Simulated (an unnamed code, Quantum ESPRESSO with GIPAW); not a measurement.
# 29Si assignment in SiO2

The values are calculated: DFT, PBEsol, plane-wave PAW (pslibrary 1.0.0 recipes), scalar-relativistic, GIPAW shieldings (Quantum ESPRESSO with GIPAW, a patched development version). Shieldings are without the macroscopic shape term, which is common to all sites.

```
Si O
1.0
    -3.59684    3.59684    6.06359
     3.59684   -3.59684    6.06359
     3.59684    3.59684   -6.06359
Si O
5 10
Direct
  0.78784 0.58219 0.79435
  0.41781 0.21216 0.20565
  0.00650 0.21216 0.79435
  0.78784 0.99350 0.20565
  0.00000 0.00000 0.00000
  0.93463 0.43463 0.86925
  0.56537 0.43463 0.50000
  0.93463 0.06537 0.50000
  0.56537 0.06537 0.13075
  0.26766 0.26766 0.00000
  0.73234 0.73234 0.00000
  0.89508 0.07844 0.81664
  0.92156 0.73820 0.81664
  0.92156 0.10492 0.18336
  0.26180 0.07844 0.18336
```

The cell is a computed entry of the Materials Project; it need not be the form that is stable at ambient conditions. The coordinates shown are those after relaxation (atoms relaxed).

The Si sites:

```csv
site,atom no.,atoms in cell,site symmetry,surroundings,bonds (Å)
Si(1),1,4,m,"SiO4, Q4",1.61 to 1.63
Si(2),5,1,-4m2,"SiO4, Q4",1.626
```

The lines to be assigned:

```csv
line,σ_iso (ppm),relative area,span (ppm),skew
A,428.6,4,13.0,-0.12
B,418.2,1,8.9,-1.00
```

Simulated spectrum: 29Si MAS at 10 kHz, 9.4 T (79.6 MHz), lines broadened by 0.8 ppm; the axis counts ppm from the isotropic position of the most shielded site, as −Δσ; rigid lattice, with dipolar and J couplings left out. Its lines over 1.5 % of the strongest:

```csv
offset (ppm),area
10.4,0.25
0.0,1.00
```

Assign each line to a crystallographic site.

The calculated assignment is A is Si(1) (SiO4, Q4); B is Si(2) (SiO4, Q4). The areas settle A and B, whose multiplicities are unique. Si(2) lies on an axis of order three or more, which demands an axial or isotropic tensor.

Wall times in the study that this comes from, which may hold more runs than are used here (PBEsol, SiO2, 15 atoms, k-mesh 3×3×3, cutoff 55 Ry), all on 4 MPI ranks of Arm Neoverse V1, shared host:

| program | run | wall time |
| --- | --- | --- |
| Quantum ESPRESSO's pw.x | SCF | 3.8 min |
| Quantum ESPRESSO's gipaw.x | NMR shieldings | 16 min |

Each time is that of one step. Some steps read the files of earlier runs, which need not all be listed here.

[Banner, clock, file and message-heading lines were taken out of the pw.x and gipaw.x logs.]

[Logs are printed without paths, hosts, clocks, repeated set-up lines and the standing remarks that a program may print on its own settings, such as how far it seeks lower states.]

[Hosts, paths, dates, database ids (printed as entryN), source tags and the programs' standing remarks are cut or masked in the printed files.]

[This study's Quantum ESPRESSO runs used a patched development version (8.0dev).]
